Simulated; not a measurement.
# GaN (Fm-3m): converging a phonon calculation, part 2 of 4

Aim: how dense must the meshes and how high the cutoff be for the phonons of GaN (Fm-3m)?

DFT LDA, scalar-relativistic, plane waves, PAW; PAW set soft_1.

So far, highest frequency on the path or at a solved wavevector (cm⁻¹): step 3 (phonons on a q mesh) 660; step 4 (q mesh 2×2×2) 658; step 6 (q mesh 6×6×6) 660. The relaxed cell has a = 4.181 Å (conventional setting).

## Step 7: Side by side

Times are for 4 threads of Arm Neoverse V1, shared host. Results by setting:

| no. | q mesh | k-mesh | mean frequency (cm⁻¹) | lowest frequency on the path (cm⁻¹) | time | memory (GiB) |
| --- | --- | --- | --- | --- | --- | --- |
| 1 | 2×2×2 | 12×12×12 | 312.4 | 0 | 14 s | 0.59 |
| 2 | 3×3×3 | 12×12×12 | 326.2 | 0 | 40 s | 0.88 |
| 3 | 6×6×6 | 12×12×12 | 329.4 | 0 | 4.8 min | 1.4 |

The runs together. The phonon density of states by wavenumber; read off at these points; values in 1/cm⁻¹/cell:

| wavenumber (cm⁻¹) | 2×2×2, 12×12×12 | 3×3×3, 12×12×12 | 6×6×6, 12×12×12 |
| --- | --- | --- | --- |
| 5 | 0 | 0 | 0 |
| 25 | 1.4e-4 | 1.3e-4 | 9.0e-5 |
| 45 | 5.0e-4 | 4.7e-4 | 3.3e-4 |
| 75 | 0.00152 | 0.0015 | 0.00113 |
| 95 | 0.00276 | 0.0028 | 0.00233 |
| 115 | 0.00553 | 0.00513 | 0.00499 |
| 135 | 0.0165 | 0.0100 | 0.0108 |
| 145 | 0.0286 | 0.0151 | 0.0166 |
| 165 | 0.0258 | 0.0449 | 0.0404 |
| 185 | 0.0146 | 0.0175 | 0.0179 |
| 205 | 0.0165 | 0.0125 | 0.0131 |
| 225 | 0.0149 | 0.00783 | 0.0113 |
| 255 | 0.0177 | 0.0162 | 0.0224 |
| 265 | 0.0205 | 0.0172 | 0.0225 |
| 275 | 0.0198 | 0.0169 | 0.0182 |
| 295 | 0.0164 | 0.0153 | 0.0129 |
| 315 | 0.0137 | 0.0123 | 0.00653 |
| 325 | 0.0162 | 0.0129 | 0.0061 |
| 345 | 0.0113 | 0.00885 | 0.00633 |
| 365 | 0.0103 | 0.00936 | 0.00736 |
| 385 | 0.00792 | 0.00675 | 0.00859 |
| 405 | 0.00782 | 0.00664 | 0.00862 |
| 435 | 0.0055 | 0.00651 | 0.00812 |
| 455 | 0.00442 | 0.0056 | 0.00673 |
| 475 | 0.00308 | 0.00472 | 0.00609 |
| 495 | 7.1e-4 | 0.00427 | 0.00546 |
| 525 | 0.00256 | 0.00317 | 0.00442 |
| 545 | 0.00461 | 0.0018 | 0.00162 |
| 565 | 0.00727 | 7.0e-4 | 0.00294 |
| 585 | 0.0113 | 0.00336 | 0.00981 |
| 615 | 0.0084 | 0.0229 | 0.0108 |
| 635 | 0.00853 | 0.0152 | 0.0141 |
| 655 | 0.003 | 0.00776 | 0.00824 |

The runs together, line C_V. Table of C_V by temperature; values in J/mol-atom/K:

| temperature (K) | 2×2×2, 12×12×12 | 3×3×3, 12×12×12 | 6×6×6, 12×12×12 |
| --- | --- | --- | --- |
| 0 | 0 | 0 | 0 |
| 50 | 2.23 | 2.13 | 2.08 |
| 100 | 8.52 | 8.22 | 8.11 |
| 150 | 13.4 | 13.0 | 12.8 |
| 200 | 16.7 | 16.2 | 16.1 |
| 250 | 18.9 | 18.5 | 18.3 |
| 300 | 20.3 | 20.0 | 19.9 |
| 350 | 21.4 | 21.1 | 21.0 |
| 400 | 22.1 | 21.9 | 21.8 |
| 450 | 22.6 | 22.4 | 22.4 |
| 500 | 23.0 | 22.9 | 22.8 |
| 550 | 23.3 | 23.2 | 23.2 |
| 600 | 23.6 | 23.5 | 23.4 |
| 650 | 23.8 | 23.7 | 23.6 |
| 700 | 23.9 | 23.8 | 23.8 |
| 750 | 24.1 | 24.0 | 23.9 |
| 800 | 24.2 | 24.1 | 24.1 |
| 850 | 24.2 | 24.2 | 24.2 |
| 900 | 24.3 | 24.3 | 24.2 |
| 950 | 24.4 | 24.3 | 24.3 |
| 1000 | 24.4 | 24.4 | 24.4 |

## Step 8: Another k mesh, k-mesh 4×4×4, q mesh 2×2×2

The k mesh is changed to 4×4×4 on a small fixed q mesh, to find the coarsest that serves.

File input.yaml:

```yaml
crystal:
  lattice:
    - [0.0, 2.0905572122, 2.0905572122]
    - [2.0905572122, 0.0, 2.0905572122]
    - [2.0905572122, 2.0905572122, 0.0]
  atoms:
    - { symbol: Ga, position: [0.0, 0.0, 0.0] }
    - { symbol: "N", position: [0.5, 0.5, 0.5] }
kpoints:
  mp_grid: { grid: [4, 4, 4] }
hamiltonian:
  xc: lda
  pseudopotentials: { kind: paw, paw: { folder: soft_1 }, xc_functional: pbe }
scf:
  occupations: { method: fixed }
output:
  eigenvalues: true
phonons:
  method: dfpt
  dielectric: true
  rigid_motions: translations
  qmesh: [2, 2, 2]
  temperatures: { t_max: 1000, t_step: 50 }
  qpath:
    path:
      - [[0.0, 0.0, 0.0], [0.5, 0.0, 0.5], [0.625, 0.25, 0.625]]
      - [[0.375, 0.375, 0.75], [0.0, 0.0, 0.0], [0.5, 0.5, 0.5], [0.5, 0.25, 0.75], [0.5, 0.0, 0.5]]
    npoints: 10
```

The run is started by

```console
> dft run input.yaml --threads 4 --pin off --max-ram 10240MiB --backend cpu --events-out ev --progress --plain --runs-dir out
```

Numbers of over 12 decimals in the logs are rounded to 6 here.

The log of the run:

```text
[...]
Crystal: 2 atoms, lattice volume = 18.273 Å³
Basis set: ecut = 420 eV, 339 PW (Γ), exchange–correlation on 40×40×40 points (8 copies of the dense FFT grid, shifted against one another)
Bands: 13, of which v1, the nominal top of the filled ones, is band 9 counted from 1 (8 counted from 0)
Symmetry: 48 space group operations
k-points: 13 of 64 (irreducible under 8 space group operations, time reversal used)
[...]
SCF iter   1: F=—  HF=-4081.598426 eV  |F-HF|=—  |Δ(HF+E_count)|=         —  Δρ=1.19e-1  dr2=1.83e0  ethr=3.10e-3  ⟨swp⟩=4.0  Hψ=784  notcnv=0  defer=12
[...]
SCF iter   8: F=-4081.075102 eV  HF=-4081.075102 eV  |F-HF|=9.09e-12  |Δ(HF+E_count)|=  9.14e-10  Δρ=7.28e-7  dr2=3.78e-11  ethr=1.00e-12  ⟨swp⟩=5.8  Hψ=1091  notcnv=0
SCF 1 converged in 8 iterations: F = -4081.075102 eV  dr2 = 3.78e-11
[...]
DFPT response loops at Γ: preconditioner auto → none (the input reference at scf.mixing.eps_inf says where Resta's filter doesn't serve); β = 0.50; Broyden in place of MSR1
── the response to a field inside a basis, on 6×6×6 k-points: an SCF that follows is theirs, and a resumed run solves both again ──
Bands: 10, of which v1, the nominal top of the filled ones, is band 9 counted from 1 (8 counted from 0)
k-points: 28 of 216 (irreducible under 12 space group operations)
[...]
Eigensolver: Dense (28 Hₖ)
SCF iter   1: F=—  HF=-4081.221419 eV  |F-HF|=—  |Δ(HF+E_count)|=         —  Δρ=6.74e-3  dr2=8.59e-3  ethr=1.00e-1
[...]
SCF iter   5: F=-4081.218753 eV  HF=-4081.218753 eV  |F-HF|=1.05e-8  |Δ(HF+E_count)|=   2.62e-6  Δρ=1.56e-5  dr2=2.40e-8  ethr=2.53e-8
SCF 1 converged in 5 iterations: F = -4081.218753 eV  dr2 = 2.40e-8
[...]
WARN: field response: ε∞ stands inside a basis, on 6×6×6 points; the force constants stand on the 4×4×4 k-mesh, whose period is 8.82 times the interband length at k = (0.0000, -0.5000, -0.5000), direct gap 3.734 eV, under 14: take them and everything formed from them as unconverged, and compare with a denser kpoints.mp_grid
[...]
SCF converged after 8 iterations
Free energy (F): -4081.075102 eV
[...]
Internal energy: -4081.075102 eV  (E = F + TS)
E sigma→0 (E₀):  -4081.075102 eV
Fermi energy:    13.313262 eV
[...]
--- Band table (eV; the first three rows and the last of 13) ---
  k-point 0: bands = [... 5 lower, -0.6876, 12.9205, 12.9205, 12.9205, 16.1105, 28.1389, 28.1389, 28.1389]
  k-point 1: bands = [... 5 lower, -0.6572, 8.6025, 13.0799, 13.0799, 18.5699, 23.1611, 24.7447, 24.7447]
  k-point 2: bands = [... 5 lower, -0.5471, 4.8958, 13.3133, 13.3133, 18.2259, 22.4829, 22.4829, 23.1059]
  k-point 12: bands = [... 5 lower, 2.3765, 7.8648, 7.8648, 8.6191, 18.6647, 23.4413, 23.8705, 23.8705]
--- Phonons (Γ-DFPT): 2 representative perturbations + reference, on 13 of 64 k-points (Σ response iterations 7) ---
  k mesh reduced under 8 symmetry operations, with k and −k counted as one. Each operation leaves every solved perturbation unchanged. A smaller set is not considered because the run solves the response to a homogeneous field
  ASR residual: 6.108e-4 → 0.000e0 eV/Å²; symmetrization residual: 3.349e-7 eV/Å²
  ASR residual per site (eV/Å²): 6.11e-4 3.72e-4
  Γ frequencies (cm⁻¹): 0.00 0.00 0.00 242.58 242.58 242.58
  ε∞ (high-frequency dielectric tensor):
        7.916912    -0.000000     0.000000
       -0.000000     7.916912     0.000000
        0.000000     0.000000     7.916912
  ε⁰ (static dielectric tensor: ions relaxed, cell fixed):
       57.242511    -0.000000    -0.000000
       -0.000000    57.242511     0.000000
       -0.000000     0.000000    57.242511
  ε⁰ − ε∞ (ionic part):
       49.325599    -0.000000    -0.000000
       -0.000000    49.325599     0.000000
       -0.000000     0.000000    49.325599
  softest optical mode at Γ: 242.58 cm⁻¹; the repairs (sum rule, projections) moved no ω² at Γ by more than (2.69 cm⁻¹)²
  Born effective charges Z* (e; rows j = field, columns β = displacement):
    site 0:
         3.54568   -0.00000   -0.00000
         0.00000    3.54568   -0.00000
        -0.00000    0.00000    3.54568
    site 1:
        -3.54568    0.00000    0.00000
        -0.00000   -3.54568    0.00000
         0.00000   -0.00000   -3.54568
  Z* charge neutrality: 1.080e-3 e pre-enforcement
  solved inside a basis spanned on kpoints, on 6×6×6 k-points, its susceptibility summed on 8×8×8: ε∞ is read to err by 3.1e-2, Z* by 2.3e-2 e (field_mesh: kpoints solves on kpoints); Z* is corrected for what the basis lacks
  optical modes at Γ without the LO–TO term, one row a degenerate level:
      ω (cm⁻¹)  modes    IR ((D/Å)²/amu)
        242.58      3            74.6006
  optical modes at Γ + LO–TO along q̂ = [1.0000, 0.0000, 0.0000]:
      ω (cm⁻¹)  modes    IR ((D/Å)²/amu)
        242.58      2            49.7338
        652.27      1            24.8669
  optical modes at Γ + LO–TO along q̂ = [0.0000, 1.0000, 0.0000]:
      ω (cm⁻¹)  modes    IR ((D/Å)²/amu)
        242.58      2            49.7338
        652.27      1            24.8669
  optical modes at Γ + LO–TO along q̂ = [0.0000, 0.0000, 1.0000]:
      ω (cm⁻¹)  modes    IR ((D/Å)²/amu)
        242.58      2            49.7338
        652.27      1            24.8669
--- Phonons (arbitrary-q DFPT): 3 irreducible q on the 2×2×2 mesh ---
[...]
interpolated dispersion: 63 rows × 6 modes
[...]
zero-point energy: 0.087134 eV/cell   skipped modes (ω ≤ 0): 546, of them read as no rigid motion or as one in doubt: 543 (1.087e0 modes/cell left out, lowest -415.68 cm⁻¹)   left out of the sums: 1.81e-1 of the cell's modes: C_V's classical limit lies that fraction below 3 k_B per atom; for a crystal, a wire or a layer, F and S can be off by more, and a phonons.interpolated_qmesh denser along its periods is the remedy for the sampling
```

Wall time 6.2 s (4 threads of Arm Neoverse V1, shared host); peak memory 0.36 GiB; 14 s of CPU time.

The run finished; it serves as a test, and its numbers are not taken as the result.

## Step 9: Another k mesh, k-mesh 6×6×6, q mesh 2×2×2

The k mesh is changed to 6×6×6 on a small fixed q mesh, to find the coarsest that serves.

input.yaml, as its differences from that of step 8:

```diff
@@ -9,3 +9,3 @@
 kpoints:
-  mp_grid: { grid: [4, 4, 4] }
+  mp_grid: { grid: [6, 6, 6] }
 hamiltonian:
```

The log of the run:

```text
[...]
Crystal: 2 atoms, lattice volume = 18.273 Å³
Basis set: ecut = 420 eV, 339 PW (Γ), exchange–correlation on 40×40×40 points (8 copies of the dense FFT grid, shifted against one another)
Bands: 13, of which v1, the nominal top of the filled ones, is band 9 counted from 1 (8 counted from 0)
Symmetry: 48 space group operations
k-points: 30 of 216 (irreducible under 8 space group operations, time reversal used)
[...]
SCF iter   1: F=—  HF=-4081.676413 eV  |F-HF|=—  |Δ(HF+E_count)|=         —  Δρ=1.15e-1  dr2=1.69e0  ethr=3.10e-3  ⟨swp⟩=4.0  Hψ=1758  notcnv=0  defer=43
[...]
SCF iter   8: F=-4081.203035 eV  HF=-4081.203035 eV  |F-HF|=4.55e-13  |Δ(HF+E_count)|=  4.82e-11  Δρ=3.44e-7  dr2=9.05e-12  ethr=1.00e-12  ⟨swp⟩=5.8  Hψ=2392  notcnv=0
SCF 1 converged in 8 iterations: F = -4081.203035 eV  dr2 = 9.05e-12
[...]
Bands: 10, of which v1, the nominal top of the filled ones, is band 9 counted from 1 (8 counted from 0)
k-points: 28 of 216 (irreducible under 12 space group operations)
[...]
Eigensolver: Dense (28 Hₖ)
SCF iter   1: F=—  HF=-4081.218293 eV  |F-HF|=—  |Δ(HF+E_count)|=         —  Δρ=1.02e-3  dr2=1.67e-4  ethr=1.00e-1
[...]
SCF iter   5: F=-4081.218240 eV  HF=-4081.218240 eV  |F-HF|=1.25e-9  |Δ(HF+E_count)|=   8.63e-8  Δρ=1.00e-5  dr2=3.17e-9  ethr=4.51e-10
SCF 1 converged in 5 iterations: F = -4081.218240 eV  dr2 = 3.17e-9
[...]
SCF converged after 8 iterations
Free energy (F): -4081.203035 eV
[...]
Internal energy: -4081.203035 eV  (E = F + TS)
E sigma→0 (E₀):  -4081.203035 eV
Fermi energy:    13.413625 eV
[...]
--- Band table (eV; the first three rows and the last of 30) ---
  k-point 0: bands = [... 5 lower, -0.6494, 12.8449, 12.8449, 12.8449, 16.0672, 28.1401, 28.1401, 28.1401]
  k-point 1: bands = [... 5 lower, -0.6615, 10.3634, 12.9182, 12.9182, 17.8308, 24.2485, 26.2317, 26.2317]
  k-point 2: bands = [... 5 lower, -0.5636, 6.8301, 13.1130, 13.1130, 18.5737, 22.8712, 23.5450, 23.5450]
  k-point 29: bands = [... 5 lower, 2.4030, 6.8715, 8.8791, 8.9081, 17.2265, 22.6898, 24.7380, 24.9073]
[...]
ASR residual: 3.006e-4 → 0.000e0 eV/Å²; symmetrization residual: 2.586e-9 eV/Å²
  ASR residual per site (eV/Å²): 3.01e-4 1.44e-4
  Γ frequencies (cm⁻¹): 0.00 0.00 0.00 255.30 255.30 255.30
  ε∞ (high-frequency dielectric tensor):
        7.917700    -0.000000    -0.000000
       -0.000000     7.917700     0.000000
       -0.000000     0.000000     7.917700
  ε⁰ (static dielectric tensor: ions relaxed, cell fixed):
       52.446808     0.000000    -0.000000
        0.000000    52.446808    -0.000000
       -0.000000    -0.000000    52.446808
  ε⁰ − ε∞ (ionic part):
       44.529108     0.000000    -0.000000
        0.000000    44.529108    -0.000000
       -0.000000    -0.000000    44.529108
[...]
Born effective charges Z* (e; rows j = field, columns β = displacement):
    site 0:
         3.54564    0.00000    0.00000
        -0.00000    3.54564   -0.00000
        -0.00000   -0.00000    3.54564
    site 1:
        -3.54564   -0.00000   -0.00000
         0.00000   -3.54564    0.00000
         0.00000    0.00000   -3.54564
  Z* charge neutrality: 1.101e-3 e pre-enforcement
[...]
optical modes at Γ without the LO–TO term, one row a degenerate level:
      ω (cm⁻¹)  modes    IR ((D/Å)²/amu)
        255.30      3            74.5991
  optical modes at Γ + LO–TO along q̂ = [1.0000, 0.0000, 0.0000]:
      ω (cm⁻¹)  modes    IR ((D/Å)²/amu)
        255.30      2            49.7327
        657.08      1            24.8664
  optical modes at Γ + LO–TO along q̂ = [0.0000, 1.0000, 0.0000]:
      ω (cm⁻¹)  modes    IR ((D/Å)²/amu)
        255.30      2            49.7327
        657.08      1            24.8664
  optical modes at Γ + LO–TO along q̂ = [0.0000, 0.0000, 1.0000]:
      ω (cm⁻¹)  modes    IR ((D/Å)²/amu)
        255.30      2            49.7327
        657.08      1            24.8664
--- Phonons (arbitrary-q DFPT): 3 irreducible q on the 2×2×2 mesh ---
[...]
interpolated dispersion: 63 rows × 6 modes
[...]
```

Run time: 9.3 s. Hardware: 4 threads; peak memory 0.4 GiB; 22 s of CPU time.

The run finished; it serves as a test, and its numbers are not taken as the result.

## Step 10: Another k mesh, k-mesh 8×8×8, q mesh 2×2×2

The k mesh is changed to 8×8×8 on a small fixed q mesh, to find the coarsest that serves.

input.yaml, as its differences from that of step 9:

```diff
@@ -9,3 +9,3 @@
 kpoints:
-  mp_grid: { grid: [6, 6, 6] }
+  mp_grid: { grid: [8, 8, 8] }
 hamiltonian:
```

The log of the run:

```text
[...]
Crystal: 2 atoms, lattice volume = 18.273 Å³
Basis set: ecut = 420 eV, 339 PW (Γ), exchange–correlation on 40×40×40 points (8 copies of the dense FFT grid, shifted against one another)
Bands: 13, of which v1, the nominal top of the filled ones, is band 9 counted from 1 (8 counted from 0)
Symmetry: 48 space group operations
k-points: 59 of 512 (irreducible under 8 space group operations, time reversal used)
[...]
optical modes at Γ + LO–TO along q̂ = [0.0000, 1.0000, 0.0000]:
      ω (cm⁻¹)  modes    IR ((D/Å)²/amu)
        256.91      2            49.7135
        657.61      1            24.8567
  optical modes at Γ + LO–TO along q̂ = [0.0000, 0.0000, 1.0000]:
      ω (cm⁻¹)  modes    IR ((D/Å)²/amu)
        256.91      2            49.7135
        657.61      1            24.8567
--- Phonons (arbitrary-q DFPT): 3 irreducible q on the 2×2×2 mesh ---
[...]
interpolated dispersion: 63 rows × 6 modes
[...]
[key lines of the parts left out:]
SCF converged after 8 iterations
Free energy (F): -4081.214544 eV
Fermi energy:    13.381320 eV
```

The job ended after 14 s (4 threads; peak memory 0.45 GiB).

The highest optical mode at the zone centre (no LO-TO term) is 256.9 cm⁻¹, -0.3 cm⁻¹ against the base run.

The log warns of the k mesh: “the force constants stand on the 8×8×8 k-mesh, whose period is 12.02 times the interband length at k = (0.0000, -0.5000, -0.5000), direct gap 3.799 eV, under 14: take them and everything formed from them as unconverged”.

## Step 11: Another k mesh, q mesh 2×2×2

The k mesh is changed to 12×12×12 on a small fixed q mesh, to find the coarsest that serves.

input.yaml, as its differences from that of step 10:

```diff
@@ -9,3 +9,3 @@
 kpoints:
-  mp_grid: { grid: [8, 8, 8] }
+  mp_grid: { grid: [12, 12, 12] }
 hamiltonian:
```

The log of the run:

```text
[...]
Crystal: 2 atoms, lattice volume = 18.273 Å³
Basis set: ecut = 420 eV, 339 PW (Γ), exchange–correlation on 40×40×40 points (8 copies of the dense FFT grid, shifted against one another)
Bands: 13, of which v1, the nominal top of the filled ones, is band 9 counted from 1 (8 counted from 0)
Symmetry: 48 space group operations
k-points: 163 of 1728 (irreducible under 8 space group operations, time reversal used)
[...]
optical modes at Γ + LO–TO along q̂ = [0.0000, 1.0000, 0.0000]:
      ω (cm⁻¹)  modes    IR ((D/Å)²/amu)
        257.21      2            49.7136
        657.72      1            24.8568
  optical modes at Γ + LO–TO along q̂ = [0.0000, 0.0000, 1.0000]:
      ω (cm⁻¹)  modes    IR ((D/Å)²/amu)
        257.21      2            49.7136
        657.72      1            24.8568
--- Phonons (arbitrary-q DFPT): 3 irreducible q on the 2×2×2 mesh ---
[...]
interpolated dispersion: 63 rows × 6 modes
[...]
[key lines of the parts left out:]
SCF converged after 8 iterations
Free energy (F): -4081.216112 eV
Fermi energy:    13.401178 eV
```

Run time: 33 s. Hardware: 4 threads; peak memory 0.74 GiB; 1.7 min of CPU time.

Frequencies (cm⁻¹) solved at each irreducible wavevector; negative means imaginary. Frequencies by wavevector, by row:

```csv
q in reciprocal lattice units,star,mode 1,mode 2,mode 3,mode 4,mode 5,mode 6
0 0 0,1,0,0,0,257.2,257.2,257.2
0 0 -0.5,4,155.7,155.7,194.6,194.6,379.1,647.5
0 -0.5 -0.5,3,166.9,166.9,257.9,430.6,430.6,588.3
```

The highest optical mode at the zone centre (no LO-TO term) is 257.2 cm⁻¹, +0.0 cm⁻¹ against the base run.

## Step 12: Another k mesh, k-mesh 18×18×18, q mesh 2×2×2

The k mesh is changed to 18×18×18 on a small fixed q mesh, to find the coarsest that serves.

input.yaml, as its differences from that of step 11:

```diff
@@ -9,3 +9,3 @@
 kpoints:
-  mp_grid: { grid: [12, 12, 12] }
+  mp_grid: { grid: [18, 18, 18] }
 hamiltonian:
```

The log of the run:

```text
[...]
Crystal: 2 atoms, lattice volume = 18.273 Å³
Basis set: ecut = 420 eV, 339 PW (Γ), exchange–correlation on 40×40×40 points (8 copies of the dense FFT grid, shifted against one another)
Bands: 13, of which v1, the nominal top of the filled ones, is band 9 counted from 1 (8 counted from 0)
Symmetry: 48 space group operations
k-points: 480 of 5832 (irreducible under 8 space group operations, time reversal used)
[...]
optical modes at Γ + LO–TO along q̂ = [0.0000, 1.0000, 0.0000]:
      ω (cm⁻¹)  modes    IR ((D/Å)²/amu)
        257.22      2            49.7235
        657.78      1            24.8618
  optical modes at Γ + LO–TO along q̂ = [0.0000, 0.0000, 1.0000]:
      ω (cm⁻¹)  modes    IR ((D/Å)²/amu)
        257.22      2            49.7235
        657.78      1            24.8618
--- Phonons (arbitrary-q DFPT): 3 irreducible q on the 2×2×2 mesh ---
[...]
interpolated dispersion: 63 rows × 6 modes
[...]
[key lines of the parts left out:]
SCF converged after 8 iterations
Free energy (F): -4081.216106 eV
Fermi energy:    13.401093 eV
```

The job ended after 69 s (4 threads; peak memory 1.3 GiB).

The highest optical mode at the zone centre (no LO-TO term) is 257.2 cm⁻¹, +0.0 cm⁻¹ against the base run.

[end of part 2 of 4]

[Logs are printed without paths, hosts, clocks, repeated set-up lines and the standing remarks that a program may print on its own settings, such as how far it seeks lower states.]

[Hosts, paths, dates, database ids (printed as entryN), source tags and the programs' standing remarks are cut or masked in the printed files.]
